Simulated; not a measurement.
**Co_B in BP (F-43m), charge +1**

Wanted: the geometry of Co_B at charge +1 in BP (F-43m), and the states that it brings. We take a cell of 54 host atoms with 1 B taken out and 1 Co put in.

Program: an electronic-structure code. Level of theory: plane-wave PAW DFT, r2SCAN; relaxation and single points of a defect supercell at fixed charge in a uniform background. Results are calculated unless marked as measured.

## (1) Set-up

The cell holds 54 atoms: 26 B, 27 P and 1 Co. Cell: a = 9.623 Å, b = 9.623 Å, c = 9.623 Å, α = 60.0°, β = 60.0°, γ = 60.0°. It derives from BP (space group F-43m). Nearest the centre at fractional (0.667, 0.333, 0.667): Co47 at 0.00 Å, P22 at 1.96 Å, P40 at 1.96 Å, P24 at 1.96 Å, P28 at 1.96 Å, B41 at 3.21 Å, B35 at 3.21 Å, B29 at 3.21 Å. The cell carries charge +1.

Screening for the image-charge correction: ε∞ = 9.31, ε0 = 9.42, computed on the host (DFPT, PBEsol, on the r2SCAN cell), and a cell off the functional's own equilibrium shifts the ionic part.

The cell's shortest repeat is 9.6 Å.

The total moment is held at 5 μB.

## (2) Geometry, r2SCAN

Random displacements of about 0.05 Å break the site symmetry at the start, so that the relaxation can reach a distorted minimum if there is one. Forces are taken on a 2×2×2 shifted mesh. The cell holds 1 electron fewer than the neutral one, with a uniform background that keeps it neutral on the whole. The moment is locked at 5 μB to get this spin state; other moments, where tried, are runs of their own.

Contents of qp1_M5.relax/input.yaml:

```yaml
crystal:
  lattice:
    - [0.0, 6.80455623, 6.80455623]
    - [6.80455623, 0.0, 6.80455623]
    - [6.80455623, 6.80455623, 0.0]
  atoms:
    - { symbol: B, position: [0.0, 0.0, 0.0] }
    - { symbol: P, position: [0.25, 0.25, 0.25] }
    - { symbol: B, position: [0.0, 0.0, 0.33333333] }
    - { symbol: P, position: [0.25, 0.25, 0.58333333] }
    - { symbol: B, position: [0.0, 0.0, 0.66666667] }
    - { symbol: P, position: [0.25, 0.25, 0.91666667] }
    - { symbol: B, position: [0.0, 0.33333333, 0.0] }
    - { symbol: P, position: [0.25, 0.58333333, 0.25] }
    - { symbol: B, position: [0.0, 0.33333333, 0.33333333] }
    - { symbol: P, position: [0.25, 0.58333333, 0.58333333] }
    - { symbol: B, position: [0.0, 0.33333333, 0.66666667] }
    - { symbol: P, position: [0.25, 0.58333333, 0.91666667] }
    - { symbol: B, position: [0.0, 0.66666667, 0.0] }
    - { symbol: P, position: [0.25, 0.91666667, 0.25] }
    - { symbol: B, position: [0.0, 0.66666667, 0.33333333] }
    - { symbol: P, position: [0.25, 0.91666667, 0.58333333] }
    - { symbol: B, position: [0.0, 0.66666667, 0.66666667] }
    - { symbol: P, position: [0.25, 0.91666667, 0.91666667] }
    - { symbol: B, position: [0.33333333, 0.0, 0.0] }
    - { symbol: P, position: [0.58333333, 0.25, 0.25] }
    - { symbol: B, position: [0.33333333, 0.0, 0.33333333] }
    - { symbol: P, position: [0.58333333, 0.25, 0.58333333] }
    - { symbol: B, position: [0.33333333, 0.0, 0.66666667] }
    - { symbol: P, position: [0.58333333, 0.25, 0.91666667] }
    - { symbol: B, position: [0.33333333, 0.33333333, 0.0] }
    - { symbol: P, position: [0.58333333, 0.58333333, 0.25] }
    - { symbol: B, position: [0.33333333, 0.33333333, 0.33333333] }
    - { symbol: P, position: [0.58333333, 0.58333333, 0.58333333] }
    - { symbol: B, position: [0.33333333, 0.33333333, 0.66666667] }
    - { symbol: P, position: [0.58333333, 0.58333333, 0.91666667] }
    - { symbol: B, position: [0.33333333, 0.66666667, 0.0] }
    - { symbol: P, position: [0.58333333, 0.91666667, 0.25] }
    - { symbol: B, position: [0.33333333, 0.66666667, 0.33333333] }
    - { symbol: P, position: [0.58333333, 0.91666667, 0.58333333] }
    - { symbol: B, position: [0.33333333, 0.66666667, 0.66666667] }
    - { symbol: P, position: [0.58333333, 0.91666667, 0.91666667] }
    - { symbol: B, position: [0.66666667, 0.0, 0.0] }
    - { symbol: P, position: [0.91666667, 0.25, 0.25] }
    - { symbol: B, position: [0.66666667, 0.0, 0.33333333] }
    - { symbol: P, position: [0.91666667, 0.25, 0.58333333] }
    - { symbol: B, position: [0.66666667, 0.0, 0.66666667] }
    - { symbol: P, position: [0.91666667, 0.25, 0.91666667] }
    - { symbol: B, position: [0.66666667, 0.33333333, 0.0] }
    - { symbol: P, position: [0.91666667, 0.58333333, 0.25] }
    - { symbol: B, position: [0.66666667, 0.33333333, 0.33333333] }
    - { symbol: P, position: [0.91666667, 0.58333333, 0.58333333] }
    - { symbol: Co, position: [0.66666667, 0.33333333, 0.66666667], spin: 5.0 }
    - { symbol: P, position: [0.91666667, 0.58333333, 0.91666667] }
    - { symbol: B, position: [0.66666667, 0.66666667, 0.0] }
    - { symbol: P, position: [0.91666667, 0.91666667, 0.25] }
    - { symbol: B, position: [0.66666667, 0.66666667, 0.33333333] }
    - { symbol: P, position: [0.91666667, 0.91666667, 0.58333333] }
    - { symbol: B, position: [0.66666667, 0.66666667, 0.66666667] }
    - { symbol: P, position: [0.91666667, 0.91666667, 0.91666667] }
  host:
    repeats: [3, 3, 3]
    atoms:
      - { symbol: B, position: [0.0, 0.0, 0.0] }
      - { symbol: P, position: [0.75, 0.75, 0.75] }
total_charge: 1
basis:
  ecutwfc: 500
  xc_grid: 2
hamiltonian:
  xc: r2scan
  pseudopotentials: { kind: paw, paw: { folder: soft_1 } }
kpoints:
  mp_grid: { grid: [2, 2, 2], shift: [0.5, 0.5, 0.5] }
magnetization:
  spin_polarized: true
  initial_magnetization: 5
  spin_locking: { lock_magnetization: hard }
scf:
  occupations: { method: fixed }
  max_iter: 80
output:
  forces: true
  charged_corrections:
    epsilon: 9.31
    static_epsilon: 9.42
    defect_position: [0.666667, 0.333333, 0.666667]
relax:
  f_tol: 0.02
  max_steps: 80
  random_displacement: { amplitude: 0.05, seed: 3930 }
checkpoint:
  write: "../qp1_M5.relax.run"
  compress: false
  write_wavefunctions: true
  write_every: 100000
```

Started as:

```console
dft run input.yaml --threads 4 --pin off --max-ram 7536MiB --backend cpu --events-out ev --progress --plain --runs-dir out
```

Numbers of over 12 decimals in the logs are rounded to 6 here.

Output:

```text
[... repeated set-up lines and file paths are left out, and long positions are rounded to six places ...]
Warning: This run holds its total moment fixed (magnetization.spin_locking.lock_magnetization: hard) and mixes its density by anderson or broyden (scf.mixing.algorithm, typed or taken by auto). [...]
Engine: dft, aarch64-unknown-linux-gnu
Pseudopotentials: kind: paw
Pseudopotential: B, paw, valence charge 3, recommended cutoff 500 eV (meta_gga), soft_1/B.paw
Pseudopotential: P, paw, valence charge 5, recommended cutoff 500 eV (meta_gga), soft_1/P.paw
Pseudopotential: Co, paw, valence charge 17, recommended cutoff 500 eV (meta_gga), soft_1/Co.paw
Functional definition: r2SCAN
  parameter k0 = 0.174
  parameter k1 = 0.065
  parameter a1 = 4.9479
  exchange = r2scan_x(k0 = k0, k1 = k1, a1 = a1)
  correlation = r2scan_c
Crystal: 54 atoms, lattice volume = 630.129 Å³
Basis set: ecut = 500 eV, 16049 PW (Γ), exchange–correlation on 144×144×144 points (8 copies of the dense FFT grid, shifted against one another)
Bands: 171, of which v1, the nominal top of the filled ones, is band 115 counted from 1 (114 counted from 0)
Symmetry: 1 space group operations
k-points: 4 of 8 (time reversal used)
Non-local potential: B, projectors of the file, l = 0: 2, l = 1: 2, l = 2: 1
Non-local potential: P, projectors of the file, l = 0: 2, l = 1: 2, l = 2: 1
Non-local potential: Co, projectors of the file, l = 0: 3, l = 1: 2, l = 2: 3, l = 3: 1
PAW form: soft (Blöchl's): semilocal exchange-correlation on the pseudo side does not see the compensation charge
PAW frozen core: B, regenerated for the run's functional (the file was generated under x = pbe(κ = 0.804, μ = 0.219515), c = pbe(β = 0.066725))
PAW frozen core: P, regenerated for the run's functional (the file was generated under x = pbe(κ = 0.804, μ = 0.219515), c = pbe(β = 0.066725))
PAW frozen core: Co, regenerated for the run's functional (the file was generated under x = pbe(κ = 0.804, μ = 0.219515), c = pbe(β = 0.066725))
PAW one-centre angular grid: B, 302 points (default); XC on 223 of its mesh's 2233 points in the sphere
PAW one-centre angular grid: P, 302 points (default); XC on 160 Gauss nodes
PAW one-centre angular grid: Co, 590 points (default); XC on 160 Gauss nodes
Initial density: superposition of atomic densities (chi_scale 0.1, normalization cell)
Starting moments: Σ|m| = 5 μB on 1 of 54 sites
Initial wavefunctions: pseudopotential atomic-orbital guess
Functional: x = r2scan, c = r2scan; τ floored in thin density (d = 2e-4 eV/Å³)
SCF iter   1: F=—  HF=-29735.258929 eV  |F-HF|=—  |Δ(HF+E_count)|=         —  Δρ=8.77e-2 (↑5.52e-2 ↓8.77e-2)  dr2=6.13e1  dr2_τ=1.52e0  dr2_m=1.85e1  M=5.000 μB ∫|m|=5.000 μB  β_m=1.20  ethr=3.10e-3  ⟨swp⟩=5.9  Hψ=5158  notcnv=0  defer=393
preconditioner: auto → Resta (q_TF=auto, 2.305 Å⁻¹)  ε∞=4.7  [insulator: Δε(μ)=0.091 eV  Ē_g=11.447 eV  n_scr=136 (ndim 8)  ℏωp=22.0 eV  f_vac=0.000  ε∞_Penn≈4.7]
spin=Collinear: Resta preconditioning applied to the charge; magnetization (m = ρ↑ − ρ↓) channel mixes plain (no charge-response kernel on spin).
SCF iter   2: F=—  HF=-29723.649378 eV  |F-HF|=—  |Δ(HF+E_count)|=    1.16e1  Δρ=6.41e-2 (↑3.00e-2 ↓6.41e-2)  dr2=3.55e1  dr2_τ=1.40e-1  dr2_m=5.65e0  M=5.000 μB ∫|m|=5.179 μB  β_m=1.20  ethr=3.10e-3  ⟨swp⟩=3.6  Hψ=2913  notcnv=0  defer=428  κ⁻¹=1.0e0(r=1)
SCF iter   3: F=—  HF=-29728.843750 eV  |F-HF|=—  |Δ(HF+E_count)|=    5.19e0  Δρ=4.32e-2 (↑2.37e-2 ↓4.32e-2)  dr2=2.48e1  dr2_τ=5.19e-2  dr2_m=1.88e0  M=5.000 μB ∫|m|=5.045 μB  β_m=1.20  ethr=3.10e-3  ⟨swp⟩=2.5  Hψ=2251  notcnv=0  defer=416  κ⁻¹=4.4e-2(r=2)
SCF iter   4: F=—  HF=-29727.502513 eV  |F-HF|=—  |Δ(HF+E_count)|=    1.34e0  Δρ=1.30e-2 (↑1.26e-2 ↓1.30e-2)  dr2=3.40e0  dr2_τ=1.65e-2  dr2_m=1.39e-2  M=5.000 μB ∫|m|=5.100 μB  β_m=1.20  ethr=3.10e-3  ⟨swp⟩=2.4  Hψ=2402  notcnv=0  defer=423  κ⁻¹=2.2e-2(r=3)
SCF iter   5: F=—  HF=-29727.760159 eV  |F-HF|=—  |Δ(HF+E_count)|=   2.58e-1  Δρ=6.86e-3 (↑5.01e-3 ↓6.86e-3)  dr2=8.57e-1  dr2_τ=2.03e-3  dr2_m=4.36e-2  M=5.000 μB ∫|m|=5.061 μB  β_m=1.20  ethr=1.48e-3  ⟨swp⟩=2.2  Hψ=2140  notcnv=0  defer=431  κ⁻¹=1.1e-3(r=4)
SCF iter   6: F=—  HF=-29727.923948 eV  |F-HF|=—  |Δ(HF+E_count)|=   1.64e-1  Δρ=2.19e-3 (↑2.19e-3 ↓2.10e-3)  dr2=1.05e-1  dr2_τ=3.84e-4  dr2_m=3.58e-3  M=5.000 μB ∫|m|=5.043 μB  β_m=1.20  ethr=3.74e-4  ⟨swp⟩=2.0  Hψ=1701  notcnv=0  defer=436  κ⁻¹=4.4e-4(r=5)
SCF iter   7: F=—  HF=-29727.998113 eV  |F-HF|=—  |Δ(HF+E_count)|=   7.42e-2  Δρ=9.16e-4 (↑8.13e-4 ↓9.16e-4)  dr2=1.13e-2  dr2_τ=2.39e-4  dr2_m=2.70e-4  M=5.000 μB ∫|m|=5.042 μB  β_m=1.20  ethr=4.59e-5  ⟨swp⟩=2.5  Hψ=1912  notcnv=0  defer=436  κ⁻¹=4.3e-5(r=6)
SCF iter   8: F=—  HF=-29728.010084 eV  |F-HF|=—  |Δ(HF+E_count)|=   1.20e-2  Δρ=6.76e-4 (↑6.76e-4 ↓5.95e-4)  dr2=5.63e-3  dr2_τ=1.07e-4  dr2_m=6.67e-5  M=5.000 μB ∫|m|=5.047 μB  β_m=1.20  ethr=4.95e-6  ⟨swp⟩=2.0  Hψ=1907  notcnv=0  defer=436  κ⁻¹=7.0e-6(r=7)
SCF iter   9: F=—  HF=-29728.018225 eV  |F-HF|=—  |Δ(HF+E_count)|=   8.14e-3  Δρ=3.64e-4 (↑1.84e-4 ↓3.64e-4)  dr2=1.48e-3  dr2_τ=8.05e-6  dr2_m=1.81e-4  M=5.000 μB ∫|m|=5.050 μB  β_m=1.20  ethr=2.46e-6  ⟨swp⟩=2.0  Hψ=2090  notcnv=0  defer=436  κ⁻¹=1.3e-6(r=8)
SCF iter  10: F=—  HF=-29728.018992 eV  |F-HF|=—  |Δ(HF+E_count)|=   7.67e-4  Δρ=1.60e-4 (↑7.92e-5 ↓1.60e-4)  dr2=3.57e-4  dr2_τ=8.34e-7  dr2_m=3.24e-5  M=5.000 μB ∫|m|=5.048 μB  β_m=1.20  ethr=6.45e-7  ⟨swp⟩=2.0  Hψ=1891  notcnv=0  defer=436  κ⁻¹=1.0e-6(r=8)
SCF iter  11: F=—  HF=-29728.019180 eV  |F-HF|=—  |Δ(HF+E_count)|=   1.88e-4  Δρ=1.50e-4 (↑3.58e-5 ↓1.50e-4)  dr2=2.13e-4  dr2_τ=7.78e-7  dr2_m=2.68e-5  M=5.000 μB ∫|m|=5.046 μB  β_m=1.20  ethr=1.56e-7  ⟨swp⟩=2.4  Hψ=1949  notcnv=0  defer=436  κ⁻¹=8.2e-7(r=8)
SCF iter  12: F=—  HF=-29728.019208 eV  |F-HF|=—  |Δ(HF+E_count)|=   2.77e-5  Δρ=9.42e-5 (↑2.84e-5 ↓9.42e-5)  dr2=8.53e-5  dr2_τ=4.24e-7  dr2_m=9.49e-6  M=5.000 μB ∫|m|=5.047 μB  β_m=1.20  ethr=9.32e-8  ⟨swp⟩=1.5  Hψ=1101  notcnv=0  defer=436  κ⁻¹=8.4e-7(r=8)
SCF iter  13: F=-29728.019229 eV  HF=-29728.019226 eV  |F-HF|=2.59e-6  |Δ(HF+E_count)|=   1.83e-5  Δρ=3.18e-5 (↑1.85e-5 ↓3.18e-5)  dr2=9.85e-6  dr2_τ=8.37e-8  dr2_m=6.81e-7  M=5.000 μB ∫|m|=5.047 μB  ethr=4.37e-9  ⟨swp⟩=3.4  Hψ=4562  notcnv=0
SCF 1 converged in 13 iterations: F = -29728.019229 eV  dr2 = 9.85e-6
  greatest PAW one-centre occupation: 1.002 electrons in one spin orbital (limit 2), on the Co atom at site 46 (counted from 0), in its partial waves of l = 1
[...]
SCF iter   2: F=—  HF=-29730.540269 eV  |F-HF|=—  |Δ(HF+E_count)|=   3.54e-5  Δρ=1.98e-5 (↑1.98e-5 ↓1.93e-5)  dr2=3.76e-6  dr2_τ=2.18e-8  dr2_m=8.29e-7  M=5.000 μB ∫|m|=5.040 μB  β_m=1.20  ethr=2.89e-9  ⟨swp⟩=2.0  Hψ=2348  notcnv=0  defer=436  κ⁻¹=1.0e0(r=1)
SCF iter   3: F=—  HF=-29730.540270 eV  |F-HF|=—  |Δ(HF+E_count)|=   9.52e-7  Δρ=1.29e-5 (↑1.15e-5 ↓1.29e-5)  dr2=2.20e-6  dr2_τ=7.99e-9  dr2_m=1.32e-8  M=5.000 μB ∫|m|=5.040 μB  β_m=1.20  ethr=1.64e-9  ⟨swp⟩=2.0  Hψ=1211  notcnv=0  defer=436  κ⁻¹=1.5e-2(r=2)
SCF iter   4: F=—  HF=-29730.540270 eV  |F-HF|=—  |Δ(HF+E_count)|=   2.15e-7  Δρ=5.32e-6 (↑4.85e-6 ↓5.32e-6)  dr2=2.54e-7  dr2_τ=1.68e-9  dr2_m=8.15e-9  M=5.000 μB ∫|m|=5.040 μB  β_m=1.20  ethr=9.62e-10  ⟨swp⟩=2.0  Hψ=1887  notcnv=0  defer=436  κ⁻¹=4.0e-3(r=3)
SCF iter   5: F=—  HF=-29730.540270 eV  |F-HF|=—  |Δ(HF+E_count)|=   2.10e-7  Δρ=4.15e-6 (↑2.99e-6 ↓4.15e-6)  dr2=1.11e-7  dr2_τ=5.96e-10  dr2_m=6.42e-9  M=5.000 μB ∫|m|=5.040 μB  β_m=1.20  ethr=4.37e-11  ⟨swp⟩=5.0  Hψ=4163  notcnv=0  κ⁻¹=2.7e-3(r=4)
SCF iter   6: F=—  HF=-29730.540270 eV  |F-HF|=—  |Δ(HF+E_count)|=   8.37e-8  Δρ=3.56e-6 (↑2.44e-6 ↓3.56e-6)  dr2=7.46e-8  dr2_τ=3.86e-10  dr2_m=4.26e-9  M=5.000 μB ∫|m|=5.040 μB  β_m=1.20  ethr=4.37e-11  ⟨swp⟩=4.0  Hψ=3756  notcnv=0  κ⁻¹=5.4e-4(r=5)
SCF iter   7: F=-29730.540270 eV  HF=-29730.540270 eV  |F-HF|=6.02e-8  |Δ(HF+E_count)|=   1.45e-7  Δρ=2.29e-6 (↑1.49e-6 ↓2.29e-6)  dr2=2.50e-8  dr2_τ=1.40e-10  dr2_m=1.55e-9  M=5.000 μB ∫|m|=5.040 μB  ethr=3.26e-11  ⟨swp⟩=4.0  Hψ=3870  notcnv=0
SCF 8 converged in 7 iterations: F = -29730.540270 eV  dr2 = 2.50e-8
relax step   8: F+E_penalty+E_count = -29730.54027045 eV  Δ(F+E_penalty+E_count) = -1.307e-5 eV  max|allowed force component| = 1.362e-3 eV/Å  Δτ_max = 0.0005 Å  (7 SCF iters, accepted)
NSCF: frozen V_eff on 4 k-points
the band table was solved once a step of the walk had ended and its energy, with any forces and stress, was formed, with the checks that follow a solve (8240 applications of the Hamiltonian). They found nothing against the state; [...]
iter 1 solved again at ethr=1.09e-11 eV; its pass at ethr=3.10e-3 eV (dr2=2.50e-8 eV) is discarded
SCF iter   1: F=—  HF=-29730.540270 eV  |F-HF|=—  |Δ(HF+E_count)|=         —  Δρ=2.29e-6 (↑1.49e-6 ↓2.29e-6)  dr2=2.50e-8  dr2_τ=1.41e-10  dr2_m=1.55e-9  M=5.000 μB ∫|m|=5.040 μB  β_m=1.20  ethr=1.09e-11  ⟨swp⟩=1.0  Hψ=3808  notcnv=0
SCF iter   2: F=-29730.540270 eV  HF=-29730.540270 eV  |F-HF|=5.06e-8  |Δ(HF+E_count)|=   3.21e-8  Δρ=2.13e-6 (↑1.38e-6 ↓2.13e-6)  dr2=2.17e-8  dr2_τ=1.16e-10  dr2_m=9.23e-10  M=5.000 μB ∫|m|=5.040 μB  ethr=1.09e-11  ⟨swp⟩=3.0  Hψ=3231  notcnv=0
SCF 9 converged in 2 iterations: F = -29730.540270 eV  dr2 = 2.17e-8
NSCF: frozen V_eff on 4 k-points
the band table was solved once a step of the walk had ended and its energy, with any forces and stress, was formed, with the checks that follow a solve (5065 applications of the Hamiltonian). They found nothing against the state; [...]
SCF converged after 2 iterations
Stability not checked: this state was not tested for a lower state beside it, because the mixer in use, unlike msr1, does not test its closes by its own steps (another_mixer; see scf.mixing.algorithm and scf.lower_state_search)
Magnetization: 5.0000 μB (117.0000 up, 112.0000 down)
Absolute magnetization: 5.0411 μB (∫|ρ↑−ρ↓|, with the PAW one-centre terms)
Spin contamination: 0.0230 ħ² per cell (⟨S²⟩ above its minimum at these occupations)
Per-site moments (μB) at R_I (Å): [(0.015970, 0.806374), (0.027646, 0.799076), (0.015667, 0.806856), [... 51 left out ...]
Free energy (F): -29730.540270 eV
Harris-Foulkes:  -29730.540270 eV  (|F-HF|=5.06e-8)
Internal energy: -29730.540270 eV  (E = F + TS)
E sigma→0 (E₀):  -29730.540270 eV
Fermi energy:    9.480229 (↑ 10.003451, ↓ 8.957008) eV
--- Per-component energies (eV) ---
  E_band       = 106.131710
  E_kinetic    = 3493.919167
  E_local      = -6545.755533  (includes V_loc(G=0)·N_el)
  E_nonlocal   = 1479.033645
  E_hartree    = 2705.277489
  E_xc         = -2788.060326
  E_vxc        = -3020.060846  (∫ρ·V_xc dr)
  E_paw        = -18935.184392  (= ΣΔE_a)
  E_vpaw       = -852.255355  (= ΣTr[D̂ρ^β])
  E_aug_tail   = -0.000068  (compensation charges beyond the density's cutoff)
  E_vtau       = 140.695116  (kinetic-family band-sum trace: ∫τ·v_τ [+ j·A + Jᵃ·Aᵃ] dr)
  E_ewald      = -9136.542808
  E_core_change = -3.227444  (= ΣΔE_core)
  E_smearing   = -0.000000  (= −TS)
  E_closure    = 0.000000  (closes the sum)
  E_deformation_potential = 16.522320  (in the stress; not in F)
  Σ components = -29730.540270   (vs F -29730.540270, Δ=0.00e0)
--- Forces (eV/Å), atoms counted from 1 ---
  atom   1  B     -0.00069207     0.00025359     0.00006547
  atom   2  P      0.00092132     0.00049855     0.00008017
  [... 19 atoms left out ...]
  atom  22  P     -0.00024476    -0.00057314     0.00023401
  [... 1 atom left out ...]
  atom  24  P      0.00043078     0.00059884    -0.00018151
  atom  25  B     -0.00033783    -0.00053627    -0.00017244
  [... 2 atoms left out ...]
  atom  28  P     -0.00008627    -0.00080062    -0.00059423
  atom  29  B     -0.00042684     0.00037205     0.00024629
  [... 5 atoms left out ...]
  atom  35  B      0.00098447    -0.00010237     0.00024193
  [... 4 atoms left out ...]
  atom  40  P     -0.00115355     0.00034999    -0.00056318
  atom  41  B     -0.00038425     0.00037997     0.00017280
  [... 3 atoms left out ...]
  atom  45  B     -0.00083160     0.00018248     0.00033372
  [... 1 atom left out ...]
  atom  47  Co     0.00114409     0.00030527    -0.00011328
  [... 7 atoms left out ...]
  max |Σ_I F_I| component: 2.78e-3 eV/Å
--- Charged-cell corrections in eV (Makov–Payne, q = +1.000 e, ε = 9.420) ---
  F (periodic)     = -29730.540270  (uncorrected; the corrections below are reported, never added to it)
  E_corr1          = +0.257494  (monopole, q²α_M/2εL)
  F Makov-Payne    = -29730.282776  (F + E_corr1; no measured alignment; for a localised charge, not one spread in a band: unchecked)
  no potential alignment in this run, which stands beside a crystal: run the host's input off dft write-host-input, and read the two finished runs by dft place-levels (neither reads a slab, a wire or a sheet, whose cell leaves a vacuum)
--- Band table (eV; the first three rows and the last of 8) ---
  k-point 0 ↑: bands = ["-91.3898", "-53.9792", "-52.8756", "-52.8728", [... 163 left out ...] "15.7369", "15.9969", "16.0067", "16.0207"]
  k-point 1 ↑: bands = ["-91.3898", "-53.9792", "-52.8756", "-52.8728", [... 163 left out ...] "15.8166", "16.0154", "16.0192", "16.0556"]
  [... further k-points left out ...]
--- Relaxed structure (8 steps of the walk, 8 accepted, 0 SCFs on fresh bases) ---
  F+E_penalty+E_count = -29730.54027045 eV   max|allowed force component| = 1.362e-3 eV/Å
  atoms:
    - { symbol: B, position: [0.000272, -0.000198, -0.001114] }
    - { symbol: P, position: [0.250240, 0.250297, 0.249455] }
    [... 19 atoms left out ...]
    - { symbol: P, position: [0.575823, 0.241875, 0.576071] }
    [... 1 atom left out ...]
    - { symbol: P, position: [0.576348, 0.242397, 0.937428] }
    - { symbol: B, position: [0.330317, 0.332547, 0.002850] }
    [... 2 atoms left out ...]
    - { symbol: P, position: [0.577364, 0.604742, 0.575439] }
    - { symbol: B, position: [0.330642, 0.332762, 0.666138] }
    [... 5 atoms left out ...]
    - { symbol: B, position: [0.330921, 0.668665, 0.665979] }
    [... 4 atoms left out ...]
    - { symbol: P, position: [0.938704, 0.243416, 0.575435] }
    - { symbol: B, position: [0.666702, -0.003298, 0.666135] }
    [... 3 atoms left out ...]
    - { symbol: B, position: [0.667337, 0.333395, 0.329939] }
    [... 1 atom left out ...]
    - { symbol: Co, position: [0.666952, 0.332978, 0.665535] }
    [... 7 atoms left out ...]
```

The job ended after 12 min (4 threads of Arm Neoverse V1, shared host; peak memory 3.7 GiB).

Relaxation path:

```csv
step,energy less that of the first step (eV),largest force component (eV/Å)
1,0.0000,3.3133
2,-2.1082,0.9997
3,-2.5095,0.1983
4,-2.5130,0.1548
5,-2.5210,0.0102
6,-2.5210,0.0102
7,-2.5210,0.0056
8,-2.5210,0.0014
```

The atoms that moved most (Å, from the sites as typed, ahead of the random displacement, the mean shift of all atoms taken out):

```csv
atom,dx,dy,dz,length
P22,-0.099,-0.099,-0.108,0.177
P40,-0.093,0.097,0.104,0.170
P28,0.097,-0.093,0.104,0.170
P24,0.095,0.095,-0.100,0.168
B37,0.000,0.019,-0.027,0.033
B25,0.019,0.000,-0.027,0.033
B9,-0.023,0.000,0.023,0.032
B51,0.000,-0.023,0.023,0.032
```

The largest force component ends at 0.0014 eV/Å, within the tolerance of 0.02 eV/Å. The energy fell by 2.52 eV, counted from the randomly displaced start.

Neighbours of Co47 at the end:

```csv
atom,distance (Å)
P22,2.135
P40,2.135
P28,2.135
P24,2.136
B45,3.226
B5,3.232
B35,3.232
B41,3.234
B29,3.234
B43,3.236
B9,3.238
B51,3.238
B11,3.242
B53,3.242
B37,3.243
B25,3.243
```

(Continued in part 2 of 2.)

[Logs are printed without paths, hosts, clocks, repeated set-up lines and the standing remarks that a program may print on its own settings, such as how far it seeks lower states.]

[Hosts, paths, dates, database ids (printed as entryN), source tags and the programs' standing remarks are cut or masked in the printed files.]

[A defect's name tells the site on which it was built; relaxed atoms can leave that site.]

[For some hosts the program warned that the k-mesh of the response run may be too coarse for force constants and the static dielectric constant; such warnings are not shown here.]
